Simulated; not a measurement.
# G0W0 on several functionals: GaSb (F-43m)

Aim: G0W0 for GaSb (F-43m) on several starting functionals, at one mesh, band count and screening cutoff.

Calculated with an electronic-structure code; G0W0 on several functionals, plane waves, PAW.

The database entry behind the starting cell differs from later determinations by our own check (about 0.4 % long), so it need not match the best structure at ambient conditions.

In doubt: masses and optical values from hybrid runs of this build are listed as unsure (step 3), which bears on the screening that GW takes from such a start.

## Step 1: Set-up

It takes space group F-43m (No. 216, cubic). The conventional cell has a = 6.118 Å, b = 6.118 Å, c = 6.118 Å, α = 90.00°, β = 90.00°, γ = 90.00°. Ga has 4 Sb at 2.65 Å nearest. Sb has 4 Ga at 2.65 Å nearest. Farther neighbours are not listed.

Structure file:

```cif
data_structure
_symmetry_space_group_name_H-M 'P 1'
_symmetry_Int_Tables_number 1
_cell_length_a 4.3261
_cell_length_b 4.3261
_cell_length_c 4.3261
_cell_angle_alpha 60.000
_cell_angle_beta 60.000
_cell_angle_gamma 60.000
_cell_volume 57.25
loop_
_atom_site_label
_atom_site_type_symbol
_atom_site_fract_x
_atom_site_fract_y
_atom_site_fract_z
_atom_site_occupancy
Ga1 Ga 0.00000 0.00000 0.00000 1
Sb2 Sb 0.25000 0.25000 0.25000 1
```

The cell and positions come from the Crystallography Open Database and are kept as given unless a step says otherwise. Spin-orbit coupling is left out unless a step names it.

## Step 2: G0W0 on r2SCAN

G0W0 replaces the xc potential by the self-energy, built once from these orbitals. Only a window of levels is corrected, while the sums run over the empty bands that the input names. This step takes PAW set soft_1 files.

This step: G0W0 on r2SCAN, plane waves, PAW; PAW set soft_1.

Input file input.yaml:

```yaml
crystal:
  lattice:
    - [0.0, 3.059, 3.059]
    - [3.059, 0.0, 3.059]
    - [3.059, 3.059, 0.0]
  atoms:
    - { symbol: Ga, position: [0.0, 0.0, 0.0] }
    - { symbol: Sb, position: [0.25, 0.25, 0.25] }
kpoints:
  mp_grid: { grid: [4, 4, 4] }
hamiltonian:
  xc: r2scan
  pseudopotentials: { kind: paw, paw: { folder: soft_1 } }
scf:
  occupations: { method: fixed }
gw:
  n_empty_bands: 129
  ecut_chi: 100
  qp_bands: [v2, c2]
  qp_kpoints: band_edges
  screening: { model: contour_deformation }
```

Command:

```console
$ dft run input.yaml --threads 3 --pin off --max-ram 92160MiB --backend cuda --events-out ev --progress --plain --runs-dir out --devices 1 --max-vram 13GiB
```

Numbers of over 12 decimals in the logs are rounded to 6 here.

The log of the run:

```text
GPUs: using 1 of 1 available (devices: 1).
Engine: dft, x86_64-unknown-linux-gnu
Pseudopotentials: kind: paw
Pseudopotential: Ga, paw, valence charge 13, recommended cutoff 500 eV (meta_gga), soft_1/Ga.paw
Pseudopotential: Sb, paw, valence charge 15, recommended cutoff 500 eV (meta_gga), soft_1/Sb.paw
Functional definition: r2SCAN
  parameter k0 = 0.174
  parameter k1 = 0.065
  parameter a1 = 4.9479
  exchange = r2scan_x(k0 = k0, k1 = k1, a1 = a1)
  correlation = r2scan_c
device memory: the entry about to start is reckoned to put 1.4 GiB on a device that reports 71.7 GiB free (of which the cap on the GPU budget leaves the run 13.0 GiB)
GPU FFT provider: cuFFT
GPU libraries: cuBLAS 13.8.2, cuFFT 12.4.0, cuSOLVER 12.3.4
Crystal: 2 atoms, lattice volume = 57.249 Å³
Basis set: ecut = 500 eV, 1459 PW (Γ), exchange–correlation on 128×128×128 points (64 copies of the dense FFT grid, shifted against one another)
Bands: 18, of which v1, the nominal top of the filled ones, is band 14 counted from 1 (13 counted from 0)
Symmetry: 24 space group operations
Space group: F-43m (ITA 216), of the structure as read, at distance tolerance 3.9e-5 Å
k-points: 8 of 64 (time reversal used)
Non-local potential: Ga, projectors of the file, l = 0: 2, l = 1: 2, l = 2: 3, l = 3: 1
Non-local potential: Sb, projectors of the file, l = 0: 2, l = 1: 2, l = 2: 2, l = 3: 1
PAW form: soft (Blöchl's): semilocal exchange-correlation on the pseudo side does not see the compensation charge
PAW frozen core: Ga, regenerated for the run's functional (the file was generated under x = pbe(κ = 0.804, μ = 0.219515), c = pbe(β = 0.066725))
PAW frozen core: Sb, regenerated for the run's functional (the file was generated under x = pbe(κ = 0.804, μ = 0.219515), c = pbe(β = 0.066725))
PAW one-centre angular grid: Ga, 590 points (default); XC on 160 Gauss nodes
PAW one-centre angular grid: Sb, 590 points (default); XC on 160 Gauss nodes
Initial density: superposition of atomic densities (chi_scale 0.1, normalization cell, long waves kept (reshape's long-wave potential 0.00 eV rms))
Initial wavefunctions: pseudopotential atomic-orbital guess
GPU buffer pool allocated for 32768 grid points (all kernels)
GPU transforms: local potential and band sums: pruned to the plane-wave sphere, on 32×32×32
Functional: x = r2scan, c = r2scan; τ floored in thin density (d = 2e-4 eV/Å³)
iter 1 solved again at ethr=1.86e-3 eV; its pass at ethr=3.10e-3 eV (dr2=5.21e-1 eV) is discarded
SCF iter   1: F=—  HF=-10289.702810 eV  |F-HF|=—  |Δ(HF+E_count)|=         —  Δρ=3.85e-2  dr2=5.19e-1  dr2_τ=5.50e-3  ethr=1.86e-3  ⟨swp⟩=1.0  Hψ=846  notcnv=0  defer=8
preconditioner: auto → none  [insulator: Δε(μ)=0.161 eV  Ē_g=15.509 eV  n_scr=14 (ndim 8)  ℏωp=20.8 eV  f_vac=0.007  ε∞_Penn≈2.8]
SCF iter   2: F=—  HF=-10289.739775 eV  |F-HF|=—  |Δ(HF+E_count)|=   3.70e-2  Δρ=1.79e-2  dr2=9.67e-2  dr2_τ=9.70e-4  ethr=1.85e-3  ⟨swp⟩=2.9  Hψ=224  notcnv=0  defer=8
SCF iter   3: F=—  HF=-10289.771728 eV  |F-HF|=—  |Δ(HF+E_count)|=   3.20e-2  Δρ=7.49e-3  dr2=2.68e-2  dr2_τ=1.47e-4  ethr=3.45e-4  ⟨swp⟩=2.2  Hψ=249  notcnv=0  defer=11
SCF iter   4: F=—  HF=-10289.758665 eV  |F-HF|=—  |Δ(HF+E_count)|=   1.31e-2  Δρ=7.61e-4  dr2=1.52e-4  dr2_τ=5.16e-6  ethr=9.56e-5  ⟨swp⟩=3.0  Hψ=267  notcnv=0  defer=12
SCF iter   5: F=—  HF=-10289.758753 eV  |F-HF|=—  |Δ(HF+E_count)|=   8.82e-5  Δρ=3.39e-4  dr2=2.38e-5  dr2_τ=5.14e-7  ethr=5.42e-7  ⟨swp⟩=2.0  Hψ=263  notcnv=0  defer=12
SCF iter   6: F=—  HF=-10289.758761 eV  |F-HF|=—  |Δ(HF+E_count)|=   8.10e-6  Δρ=3.93e-5  dr2=5.75e-7  dr2_τ=1.01e-8  ethr=8.48e-8  ⟨swp⟩=2.0  Hψ=256  notcnv=0  defer=7
SCF iter   7: F=-10289.758762 eV  HF=-10289.758762 eV  |F-HF|=2.49e-8  |Δ(HF+E_count)|=   1.80e-7  Δρ=1.10e-5  dr2=3.85e-8  dr2_τ=7.07e-10  ethr=3.57e-10  ⟨swp⟩=6.2  Hψ=679  notcnv=0
SCF 1 converged in 7 iterations: F = -10289.758762 eV  dr2 = 3.85e-8
  greatest PAW one-centre occupation: 0.994 electrons in one spin orbital (limit 2), on the Sb atom at site 1 (counted from 0), in its partial waves of l = 2
device memory: the entry about to start is reckoned to put 2.1 GiB on a device that reports 72.9 GiB free (of which the cap on the GPU budget leaves the run 13.0 GiB)
NSCF: frozen V_eff on 8 k-points
the band table was solved once the SCF had ended and its energy, with any forces and stress, was formed, with the checks that follow a solve (823 applications of the Hamiltonian). They found nothing against the state; the energy, forces and stress were not computed again (output.eigenvalues in the input reference)
device memory: the entry about to start is reckoned to put 2.5 GiB on a device that reports 71.2 GiB free (of which the cap on the GPU budget leaves the run 13.0 GiB)
NSCF: frozen V_eff on 8 k-points
G₀W₀ screening: q 1/8
[... further progress lines ...]
device memory: the entry about to start is reckoned to put 0.4 GiB on a device that reports 70.0 GiB free (of which the cap on the GPU budget leaves the run 13.0 GiB)
NSCF: frozen V_eff on 1 k-points
SCF converged after 7 iterations
Free energy (F): -10289.758762 eV
Harris-Foulkes:  -10289.758762 eV  (|F-HF|=2.49e-8)
Internal energy: -10289.758762 eV  (E = F + TS)
E sigma→0 (E₀):  -10289.758762 eV
Fermi energy:    7.663936 eV
--- Per-component energies (eV) ---
  E_band       = -275.260004
  E_kinetic    = 274.057263
  E_local      = -3383.442115  (includes V_loc(G=0)·N_el)
  E_nonlocal   = 300.372789
  E_hartree    = 1736.095601
  E_xc         = -146.965772
  E_vxc        = -151.234359  (∫ρ·V_xc dr)
  E_paw        = -6575.810460  (= ΣΔE_a)
  E_vpaw       = -795.781692  (= ΣTr[D̂ρ^β])
  E_aug_tail   = 0.000080  (compensation charges beyond the density's cutoff)
  E_vtau       = 8.574566  (kinetic-family band-sum trace: ∫τ·v_τ [+ j·A + Jᵃ·Aᵃ] dr)
  E_ewald      = -2493.919138
  E_core_change = -0.147008  (= ΣΔE_core)
  E_smearing   = -0.000000  (= −TS)
  E_closure    = 0.000000  (closes the sum)
  Σ components = -10289.758762   (vs F -10289.758762, Δ=0.00e0)
--- Band table (eV; the first three rows and the last of 8) ---
  k-point 0: bands = [... 10 lower, -4.2581, 7.6639, 7.6639, 7.6639, 8.1342, 10.6448, 10.6448, 10.6448]
  k-point 1: bands = [... 10 lower, -3.6066, 3.5688, 6.9278, 6.9278, 8.7654, 11.5589, 11.5589, 13.3164]
  k-point 2: bands = [... 10 lower, -2.5328, 1.0898, 6.4499, 6.4499, 8.3563, 11.6825, 11.6825, 14.5714]
  k-point 7: bands = [... 10 lower, -1.5989, 0.7695, 4.1843, 4.4117, 11.6862, 12.2816, 12.4793, 12.7647]
--- G₀W₀: contour deformation, 8 samples at zero and on the imaginary axis and 2 off it, 64 q-points, 129 empty bands' worth ---
  eigenvalues of the whole cell's RPA ε∞ on this k-mesh (on a slab, of 1 + 4πα/V) = 154.4435, 154.4435, 154.4435; static W/v taken at q = 0 is 0.006475
  bands read: the sum over 143 bands ends inside a degenerate multiplet in 2 slots, whose members it reads at an even weight; the widest, k=0: bands 142 to 144 (counted from 1) at 2/3 each
  gw.qp_kpoints: band_edges: 5 of 8 stored k-points solved, in 1 pass; an edge of the gap read off the rows below is read off those points alone
    valence top: of the k-points left out ik 5 came nearest to being solved in a further pass, in band 14 (counted from 1, as in the quasiparticle table): it holds the edge there only if its correction is more favourable than any solved in that band by at least 1.287 eV; those differ by 0.016 eV
    conduction bottom: of the k-points left out ik 4 came nearest to being solved in a further pass, in band 15 (counted from 1, as in the quasiparticle table): it holds the edge there only if its correction is more favourable than any solved in that band by at least 1.090 eV; those differ by 0.281 eV
    ik  band        ε_KS         Σx   Σc(E_QP)       V_xc       Z   E_QP_lin       E_QP  E_QP is
     0    13      7.6639   -15.6564     1.0160   -14.4051  0.7676     7.4268     7.4286  root
     0    14      7.6639   -15.6564     1.0160   -14.4051  0.7676     7.4268     7.4286  root
     0    15      8.1342   -11.6536    -3.9834   -15.8703  0.7707     8.3693     8.3675  root
     0    16     10.6448    -7.5756    -4.0433   -11.6823  0.7578    10.7083    10.7082  root
     1    13      6.9278   -15.1599     1.1695   -13.7553  0.7619     6.6907     6.6926  root
     1    14      6.9278   -15.1599     1.1695   -13.7553  0.7619     6.6907     6.6926  root
     1    15      8.7654    -9.2885    -3.8274   -13.2181  0.7700     8.8679     8.8675  root
     1    16     11.5589    -7.6051    -4.2702   -11.9069  0.7563    11.5905    11.5905  root
     2    13      6.4499   -15.1146     1.3677   -13.5029  0.7568     6.2037     6.2059  root
     2    14      6.4499   -15.1146     1.3677   -13.5029  0.7568     6.2037     6.2059  root
     2    15      8.3563    -9.2640    -3.7202   -13.0602  0.7731     8.4325     8.4322  root
     2    16     11.6825    -6.9979    -4.2871   -11.2547  0.7564    11.6523    11.6523  root
     3    13      5.9226   -14.6626     1.4583   -12.9581  0.7509     5.6752     5.6764  root
     3    14      5.9226   -14.6626     1.4583   -12.9581  0.7509     5.6752     5.6764  root
     3    15      9.1253    -7.4759    -3.7014   -11.1545  0.7717     9.1025     9.1025  root
     3    16     10.7033    -7.7082    -4.1747   -11.8469  0.7613    10.6674    10.6674  root
     6    13      4.9676   -14.5840     1.8693   -12.4640  0.7328     4.7141     4.7169  root
     6    14      4.9676   -14.5840     1.8693   -12.4640  0.7328     4.7141     4.7169  root
     6    15      8.7857    -7.5301    -3.6257   -11.1084  0.7748     8.7384     8.7383  root
     6    16      9.1383    -6.3467    -3.7416    -9.9287  0.7792     8.9795     8.9787  root
```

Elapsed: 15 s, on 1 × NVIDIA H100 80GB HBM3 (shared by 6 runs) with 3 threads of AMD EPYC 7R13 (Zen 3), shared host; peak memory 1.2 GiB; 6.6 s of CPU time.

This step gave:

```yaml
bands_summed: 143
rpa_eps_infinity_on_this_mesh_eigenvalues: 154.4, 154.4, 154.4
plane_waves_in_the_screening_matrix: 137
q_points_in_the_mesh: 64
g0w0_gap_on_the_mesh: 0.9389 eV
k_of_the_valence_top: 0, 0, 0
k_of_the_conduction_bottom: 0, 0, 0
starting_gap_on_the_mesh: 0.4703 eV
z_at_the_valence_top: 0.7676
z_at_the_conduction_bottom: 0.7707
least_direct_g0w0_gap_on_the_computed_points: 0.9389 eV
```

The gap on the mesh goes from 0.47 eV to 0.94 eV, a correction of +0.47 eV. Between the two edge states, bare exchange in place of the xc potential would open the gap by 5.47 eV, and correlation takes back 5.00 eV.

## Step 3: G0W0 on HSE06

The same correction from a different start measures what one shot leaves open.

This step: G0W0 on HSE06, plane waves, PAW; PAW set soft_1.

input.yaml: that of step 2 with these lines changed.

```diff
@@ -11,3 +11,3 @@
 hamiltonian:
-  xc: r2scan
+  xc: hse06
   pseudopotentials: { kind: paw, paw: { folder: soft_1 } }
```

The log of the run:

```text
GPUs: using 1 of 1 available (devices: 1).
[...]
davidson cushion auto → on  (no smearing: the cushion is to keep the highest requested band from converging to the state above it; pin scf.eigensolver.cushion to override)
[...]
GPU FFT provider: cuFFT
GPU libraries: cuBLAS 13.8.2, cuFFT 12.4.0, cuSOLVER 12.3.4
Crystal: 2 atoms, lattice volume = 57.249 Å³
Basis set: ecut = 420 eV, 1139 PW (Γ)
Bands: 18, of which v1, the nominal top of the filled ones, is band 14 counted from 1 (13 counted from 0)
Symmetry: 24 space group operations
[...]
k-points: 8 of 64 (time reversal used)
[...]
GPU buffer pool allocated for 27000 grid points (all kernels)
[...]
SCF iter   1: F=—  HF=-10267.731304 eV  |F-HF|=—  |Δ(HF+E_count)|=         —  Δρ=3.28e-2  dr2=4.37e-1  ethr=1.00e-1  ⟨swp⟩=5.0  Hψ=424  notcnv=0
[...]
SCF iter   8: F=-10267.716050 eV  HF=-10267.716050 eV  |F-HF|=1.83e-8  |Δ(HF+E_count)|=   1.84e-7  Δρ=4.41e-6  dr2=6.72e-9  ethr=2.02e-9  ⟨swp⟩=3.2  Hψ=429  notcnv=0
SCF 1 converged in 8 iterations: F = -10267.716050 eV  dr2 = 6.72e-9
[...]
GPU FFT provider: cuFFT
GPU libraries: cuBLAS 13.8.2, cuFFT 12.4.0, cuSOLVER 12.3.4
[...]
GPU buffer pool allocated for 27000 grid points (all kernels)
[...]
Free energy (F): -10272.590644 eV
Frozen-core exchange: fock
[...]
Internal energy: -10272.590644 eV  (E = F + TS)
E sigma→0 (E₀):  -10272.590644 eV
Fermi energy:    7.487417 eV
[...]
--- Band table (eV; the first three rows and the last of 8) ---
  k-point 0: bands = [... 10 lower, -5.0939, 7.4874, 7.4874, 7.4874, 8.3722, 10.9370]
  k-point 1: bands = [... 10 lower, -4.4122, 3.2413, 6.7433, 6.7433, 8.9926, 11.8548]
  k-point 2: bands = [... 10 lower, -3.2822, 0.5857, 6.2438, 6.2438, 8.5557, 11.9448]
  k-point 7: bands = [... 10 lower, -2.2996, 0.2625, 3.8777, 4.1290, 12.0239, 12.4689]
  guard bands above this table: 2 of the run's 18 bands. The solve was not asked for them (output.publish_guard_bands: true or output.eigenvalues: true publishes all)
[...]
0    13      7.4874   -15.5318     0.9793   -14.4265  0.7801     7.3610     7.3614  root
     0    14      7.4874   -15.5318     0.9793   -14.4265  0.7801     7.3610     7.3614  root
     0    15      8.3722   -11.4196    -3.9342   -15.4582  0.7833     8.4770     8.4766  root
     0    16     10.9370    -7.3763    -3.9580   -11.1979  0.7717    10.8010    10.8006  root
     1    13      6.7433   -15.0886     1.1238   -13.8397  0.7749     6.6178     6.6182  root
     1    14      6.7433   -15.0886     1.1238   -13.8397  0.7749     6.6178     6.6182  root
     1    15      8.9926    -9.0604    -3.7797   -12.8009  0.7826     8.9534     8.9533  root
     1    16     11.8548    -7.3616    -4.1737   -11.3664  0.7661    11.6864    11.6859  root
[...]
6    13      4.6970   -14.5404     1.7641   -12.6793  0.7505     4.5997     4.5999  root
     6    14      4.6970   -14.5404     1.7641   -12.6793  0.7505     4.5997     4.5999  root
     6    15      8.9607    -7.2414    -3.5799   -10.6542  0.7867     8.7943     8.7937  root
     6    16      9.2805    -6.1207    -3.6878    -9.5504  0.7900     9.0240     9.0225  root
```

It took 25 s on 1 × NVIDIA H100 80GB HBM3 (shared by 6 runs) with 3 threads; peak memory 1.2 GiB.

This step gave:

* bands summed: 143
* RPA ε∞ on this mesh (eigenvalues): 42.17, 42.17, 42.17
* plane waves in the screening matrix: 137
* q-points in the mesh: 64
* G0W0 gap on the mesh: 1.115 eV
* k of the valence top: 0, 0, 0
* k of the conduction bottom: 0, 0, 0
* starting gap on the mesh: 0.8848 eV
* Z at the valence top: 0.7801
* Z at the conduction bottom: 0.7833
* least direct G0W0 gap on the computed points: 1.115 eV

Against the run with 4×4×4 mesh, 129 empty bands, screening to 100 eV, PAW set soft_1 files on r2SCAN, the gap moves by +0.18 eV, while the start moved by +0.41 eV.

[end of part 1 of 2]

[Paths, hosts, dates, memory and timing lines, banners, echoed tables and standing remarks are left out of the program output.]

[Logs are printed without paths, hosts, clocks, repeated set-up lines and the standing remarks that a program may print on its own settings, such as how far it seeks lower states.]

[Runs of the session that timed out or met a known fault of the program may be left out.]

[Cells called generated may have been cut or substituted from an entry of the Crystallography Open Database or the Materials Project.]

[Hosts, paths, dates, database ids (printed as entryN), source tags and the programs' standing remarks are cut or masked in the printed files.]
